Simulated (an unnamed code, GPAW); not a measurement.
## Energy-loss spectra of CdI2 (model structure) at finite momentum

What would EELS show for CdI2 (model structure) at finite q? The cell was made here by substitution or stacking, whether or not such a phase is known. The cell is first relaxed with the unnamed code.

Program: GPAW 26.7.0. Level of theory: DFT, revPBE, plane-wave PAW (GPAW data sets), scalar-relativistic, RPA, finite momentum transfer. Results are calculated unless marked as measured.

### Step 1. Starting point

The cell holds 3 atoms: 2 I and 1 Cd. Its edges and angles: a = 4.302 Å, b = 4.302 Å, c = 30.578 Å, α = 90.0°, β = 90.0°, γ = 60.0°. All Br replaced by I in a single layer of CdBr2. Vacuum lies along c. The height across the vacuum is the one that the program set for its solve, not the one typed.

### Step 2. Relaxation

The structure was built or cut out here, so it is relaxed before any spectrum is computed.

This step: DFT, revPBE, plane-wave PAW, default files, scalar-relativistic, relaxation (unnamed code).

Contents of input.yaml:

```yaml
crystal:
  lattice:
    - [4.3017968742, 0.0, 0.0]
    - [2.1508984371, 3.725465375, 0.0]
    - [0.0, 0.0, 19.11166667]
  atoms:
    - { symbol: I, position: [0.0, 0.0, 0.58865788] }
    - { symbol: I, position: [0.3333333333, 0.3333333333, 0.41134212] }
    - { symbol: Cd, position: [0.6666666667, 0.6666666667, 0.5] }
  periodic: [true, true, false]
kpoints:
  mp_grid: { grid: [6, 6, 1] }
scf:
  occupations: { method: fermi_dirac, width: 0.05 }
hamiltonian:
  xc: revpbe
output:
  forces: true
  stress: true
relax:
  f_tol: 0.02
  max_steps: 50
  cell: {}
```

The run is started by

```bash
dft run input.yaml --threads 1 --pin off --max-ram 4096MiB --backend cpu --events-out ev --progress --plain --runs-dir out
```

Numbers of over 12 decimals in the logs are rounded to 6 here.

The program printed:

```text
[...]
F+E_penalty+E_count = -23301.01046670 eV   max|allowed force component| = 1.849e-3 eV/Å   (the final SCF, on the basis selected at the relaxed cell)
  cell:  # Å, volume = 512.9108 Å³
    - [4.401026, 0, 0]
    - [2.200513, 3.811400, 0]
    - [0, 0, 30.577599]
  atoms:
    - { symbol: I, position: [-2.432030345286334e-19, 0, 0.368849] }
    - { symbol: I, position: [0.333333, 0.333333, 0.256173] }
    - { symbol: Cd, position: [0.666667, 0.666667, 0.312511] }
[key lines of the parts left out:]
SCF converged after 9 iterations
Free energy (F): -23301.010467 eV
Fermi energy:    -5.137646 eV
P = ½ c Tr σ = 0.0037 N/m
```

Run time: 31 s. Hardware: 1 thread of Arm Neoverse V2, shared host; peak memory 0.61 GiB.

With the open boundary the program solves in a cell lengthened to 30.6 Å along the normal; volumes below are of that cell.

Step by step:

```
step  energy less that of the first step (eV)  largest force component (eV/Å)  volume (Å³)
   1                                   0.0000                          0.3185       490.04
   2                                  -0.0244                          0.1495       496.76
   3                                  -0.0344                          0.0292       502.67
   4                                  -0.0375                          0.0147       510.36
   5                                  -0.0377                          0.0018       512.91
  6*                                  -0.0384                          0.0018       512.91
```

Relaxation steps marked * repeat the geometry before them on a plane-wave basis chosen anew for their cell, so energy and pressure can jump there.

The run keeps the 12 symmetry operations that it works with, so distortions that break them were not tested.

```
cell as run  before  after  change
      a (Å)   4.302  4.401  +2.3 %
      b (Å)   4.302  4.401  +2.3 %
```

The atoms that moved most (Å, along periodic axes as changes of fractional coordinates times the final cell, across vacuum about the mean position):

```
atom     dx     dy      dz  length
  I1  0.000  0.000   0.028   0.028
  I2  0.000  0.000  -0.028   0.028
```

The relaxed structure:

```xyz
3
Lattice="4.4010 0.0000 0.0000 2.2005 3.8114 0.0000 0.0000 0.0000 30.5776" Properties=species:S:1:pos:R:3
I     0.0000    0.0000   11.2785
I     2.2005    1.2705    7.8332
Cd    4.4010    2.5409    9.5558
```

The relaxation ends with a largest force component of 0.0018 eV/Å.

### Step 3. Ground state

First the ground state: is it a metal or has it a gap?

This step: DFT, revPBE, plane-wave PAW (GPAW data sets), scalar-relativistic, ground state (GPAW 26.7.0).

The cell differs from the one that the last finished run ended in (c 30.578 → 19.112 Å).

Contents of gs.py:

```python
from ase import Atoms
from ase.dft.bandgap import bandgap
from gpaw import GPAW, PW, FermiDirac

atoms = Atoms(['I', 'I', 'Cd'],
              cell=[[4.401025774111, 0.000000000029, 0.000000000000],
                    [2.200512887031, 3.811400123105, 0.000000000000],
                    [0.000000000000, 0.000000000000, 19.111666670000]],
              scaled_positions=[[1.000000000000, 1.000000000000, 0.590137095200],
                                [0.333333333333, 0.333333333333, 0.409862904800],
                                [0.666666666667, 0.666666666667, 0.500000000000]],
              pbc=[True, True, False])
atoms.calc = GPAW(mode=PW(500), xc='revPBE', kpts={'size': (6, 6, 1), 'gamma': True},
                  occupations=FermiDirac(0.05), maxiter=150, txt='gs.txt')
print('energy (eV)', atoms.get_potential_energy())
print('Fermi level (eV)', atoms.calc.get_fermi_level())
print('valence electrons', atoms.calc.get_number_of_electrons())
print('gap (eV)', bandgap(atoms.calc, output=None)[0])
print('direct gap (eV)', bandgap(atoms.calc, direct=True, output=None)[0])
atoms.calc.write('gs.gpw')
```

The run is started by

```bash
OMP_NUM_THREADS=1 python gs.py
```

The program printed:

```text
__  _  _
 | _ |_)|_||  |
 |__||  | ||/\| - 26.7.0

Versions:
  Python: 3.12.14
  ASE:    3.29.0
  Numpy:  2.5.5
  Scipy:  1.18.1
  Libxc:  7.0.0

Input parameters:
  mode=PW(ecut=500.0),
  kpts=MonkhorstPack(size=(6, 6, 1), gamma=True),
  maxiter=150,
  occupations=Occupations(name='fermi-dirac', width=0.05, fixmagmom=False),
  xc=XC(name='revPBE')

Diagonalizing LCAO Hamiltonian
Converting LCAO to pw mode

[...]
|         15 |         2.934 |     0.000 |
|         16 |         2.934 |     0.000 |

Gap: 2.552 eV
Transition (v -> c):
  (s=0, k=1, n=12, [0.17, 0.17, 0.00]) -> (s=0, k=6, n=13, [0.50, 0.50, 0.00])
Direct/indirect transitions are different
Direct gap: 2.684 eV
Transition at: (s=0, k=6, n=12, [0.50, 0.50, 0.00])
vacuum-level: 3.070  # V

--- standard output ---
energy (eV) -4.982219
Fermi level (eV) -1.889987
valence electrons 26.0
gap (eV) 2.551972
direct gap (eV) 2.684275
[key lines of the parts left out:]
Converged in 9 steps
Free energy:      -4.982219
dipole moment: (-32.528650, -18.780425, 0.000122)  # |e|*Ang
```

This step gave:

- energy: -4.982 eV
- Fermi energy: -1.890 eV
- gap on the k-mesh: 2.552 eV
- direct gap on the mesh: 2.684 eV
- electrons: 26

There is a gap, 2.55 eV on this mesh (points off the mesh can give less).

### Step 4. Bands for the response

The response needs many more empty bands than the density does.

This step: DFT, revPBE, plane-wave PAW (GPAW data sets), scalar-relativistic, bands at fixed density (GPAW 26.7.0).

Contents of nscf.py:

```python
from ase.dft.bandgap import bandgap
from gpaw import GPAW, FermiDirac

calc = GPAW('gs.gpw').fixed_density(kpts={'size': (18, 18, 1), 'gamma': True}, nbands=66, convergence={'bands': 60},
                                    occupations=FermiDirac(0.001), txt='nscf.txt')
print('gap (eV)', bandgap(calc, output=None)[0])
print('direct gap (eV)', bandgap(calc, direct=True, output=None)[0])
print('top band over the Fermi level (eV)', min(calc.get_eigenvalues(kpt=k)[59] for k in range(len(calc.get_ibz_k_points()))) - calc.get_fermi_level())
calc.write('full.gpw', mode='all')
```

The run is started by

```bash
OMP_NUM_THREADS=1 python nscf.py
```

The program printed:

```text
Diagonalizing LCAO Hamiltonian
Converting LCAO to pw mode
convergence criteria:
- Maximum integral of absolute [eigenst]ate change: 4e-08 eV^2 / valence electron
maximum number of iterations: 150

SCF iterations
|iter     |      energy | eigst |  dens |
|iter:   1||             | +3.68 |       |
|iter:   2||             | +2.23 |       |
|iter:   3||             | +1.23 |       |
[...]
|iter:  15||             | -6.88 |       |
|iter:  16||             | -7.30 |       |
|iter:  17||             | -7.61c|       |
SCF steps: 17
  __  _  _
 | _ |_)|_||  |
 |__||  | ||/\| - 26.7.0

Versions:
  Python: 3.12.14
  ASE:    3.29.0
  Numpy:  2.5.5
  Scipy:  1.18.1
  Libxc:  7.0.0

Input parameters:
  mode=PW(ecut=500.0),
  convergence={'bands': 60},
  gpts=array([ 24,  24, 100]),
  kpts=MonkhorstPack(size=(18, 18, 1), gamma=True),
  maxiter=150,
  nbands=66,
  occupations=Occupations(name='fermi-dirac', width=0.001, fixmagmom=False),
  parallel={},
  xc=XC(name='revPBE')

--- standard output ---
gap (eV) 2.546142
direct gap (eV) 2.684275
top band over the Fermi level (eV) 16.560268
```

Read-outs, printed or worked out from the files:

```
gap on the k-mesh : 2.546 eV
```

### Step 5. Loss at finite momentum

The inverse dielectric function at finite momentum is what electrons and inelastic X-rays measure.

This step: DFT, revPBE, plane-wave PAW (GPAW data sets), scalar-relativistic, RPA, finite momentum transfer (GPAW 26.7.0).

Contents of eels.py:

```python
import numpy as np
from gpaw.response.df import DielectricFunction

df = DielectricFunction('full.gpw', frequencies={'type': 'nonlinear', 'domega0': 0.03, 'omega2': 8},
                        ecut=50,
                        eta=0.2,
                        nbands=60,
                        truncation='2D',
                        txt='df.txt')
for i, q_c in enumerate([[0.0555555556, 0.0555555556, 0.0000000000], [0.1666666667, 0.1666666667, 0.0000000000], [0.3333333333, 0.3333333333, 0.0000000000], [0.5000000000, 0.5000000000, 0.0000000000], [0.7777777778, 0.7777777778, 0.0000000000], [1.0000000000, 1.0000000000, 0.0000000000]]):
    df.get_eels_spectrum(xc='RPA', q_c=np.array(q_c), filename=f'eels_{i}.csv')
```

The run is started by

```bash
OMP_NUM_THREADS=1 python eels.py
```

The program printed:

```text
Using integrator: PointIntegrator
NonLinearFrequencyDescriptor(from 0.000 to 31.481 eV, 400 points)
Nonperiodic BCs:  [False False  True]
Using integrator: PointIntegrator
NonLinearFrequencyDescriptor(from 0.000 to 31.481 eV, 400 points)
Nonperiodic BCs:  [False False  True]

Calculating chi0 body with:
    Ground state adapter containing:
    Number of spins: 1
    Number of kpoints: 324
    Number of irreducible kpoints: 37
    Number of completely occupied states: 13
    Number of partially occupied states: 13

    Linear response parametrization:
    q_c: [0.0555555556, 0.0555555556, 0.0]
    Number of frequency points: 400
    Planewave cutoff: 50.0
    Number of bands: 60
    Number of planewaves: 273
    Broadening (eta): 0.2

Integrating chi0 body.

Symmetries of q_c:
    Direct symmetries (Uq -> q): 2
    Indirect symmetries (TUq -> q): 0
In total 2 allowed symmetries.

171 groups of equivalent kpoints. 47.222222% reduction.

Integral kind: spectral function
```

Read-outs, printed or worked out from the files:

| Quantity | Value |
| --- | --- |
| centre of weight of the strongest loss peak in the window | 8.795 eV |

The loss function −Im 1/ε(q,E) has structure finer than the step of the table below, so its rows give means over 0.5 eV, whole bins alone (the curve runs from 0 to 16.5 eV). Peaks (eV: height): q = 0.09 Å⁻¹ 5.92: 0.770, 7.67: 1.02, 9.09: 1.03; q = 0.27 Å⁻¹ 12.02: 0.594; q = 0.55 Å⁻¹ 8.03: 0.275; q = 1.28 Å⁻¹ 10.17: 0.147.

The momentum lies along (0.87, 0.50, 0.00); shown as far as the bands summed reach, 17 eV; for a sheet the height is as the program scales it. Loss function −Im 1/ε(q,E) against energy loss; means over each step:

```
energy loss (eV)  q = 0.09 Å⁻¹  q = 0.27 Å⁻¹  q = 0.55 Å⁻¹  q = 0.82 Å⁻¹  q = 1.28 Å⁻¹
             0.5       0.00288       0.00118        7.0e-4        5.0e-4        2.8e-4
             1.0       0.00613       0.00248       0.00148       0.00105        5.8e-4
             1.5        0.0103       0.00410       0.00244       0.00174        9.5e-4
             2.0        0.0169       0.00643       0.00384       0.00280       0.00150
             2.5        0.0321        0.0111       0.00671       0.00535       0.00272
             3.0        0.0918        0.0276        0.0167        0.0136       0.00731
             3.5         0.185        0.0682        0.0411        0.0299        0.0149
             4.0         0.352         0.105        0.0747        0.0578        0.0209
             4.5         0.389         0.155        0.0810        0.0514        0.0280
             5.0         0.372         0.152        0.0984        0.0501        0.0186
             5.5         0.537         0.139        0.0811        0.0611        0.0215
             6.0         0.720         0.227        0.0779        0.0546        0.0322
             6.5         0.657         0.245         0.103        0.0703        0.0460
             7.0         0.786         0.280         0.145        0.0958        0.0681
             7.5         0.961         0.379         0.194         0.119        0.0768
             8.0         0.931         0.457         0.269         0.139        0.0815
             8.5         0.940         0.432         0.229         0.144        0.0829
             9.0          1.01         0.457         0.212         0.160        0.0928
             9.5         0.933         0.462         0.222         0.166         0.124
            10.0         0.855         0.500         0.272         0.182         0.145
            10.5         0.809         0.540         0.296         0.193         0.137
            11.0         0.745         0.570         0.297         0.207         0.115
            11.5         0.664         0.577         0.331         0.203         0.109
            12.0         0.597         0.589         0.353         0.201         0.113
            12.5         0.542         0.551         0.349         0.202         0.119
            13.0         0.489         0.519         0.357         0.211         0.124
            13.5         0.471         0.488         0.347         0.219         0.129
            14.0         0.425         0.456         0.353         0.230         0.145
            14.5         0.422         0.465         0.345         0.246         0.163
            15.0         0.383         0.469         0.370         0.245         0.165
            15.5         0.352         0.440         0.382         0.268         0.166
            16.0         0.307         0.386         0.379         0.302         0.165
```

### Step 6. Results

| Item | Value |
| --- | --- |
| centre of weight of the strongest loss peak in the window (loss at finite momentum, q = 0.09 per Å) | 8.79 eV |

What this shows: At q = 0.09 Å⁻¹ the loss function has distinct maxima near 4.2 eV, 5.9 eV, 7.7 eV and 9.1 eV. Heights and fine structure depend on the k-mesh and the broadening typed. Spin-orbit coupling is left out although heavy atoms are present. The window ends at 17 eV, and stronger loss can lie above it. Excitons are missing, and the revPBE gap sets the onset of loss too low as a rule.

[Machine, clock and banner lines and Python warnings are left out of the logs.]

[Logs are printed without paths, hosts, clocks, repeated set-up lines and the standing remarks that a program may print on its own settings, such as how far it seeks lower states.]

[Hosts, paths, dates, database ids (printed as entryN), source tags and the programs' standing remarks are cut or masked in the printed files.]
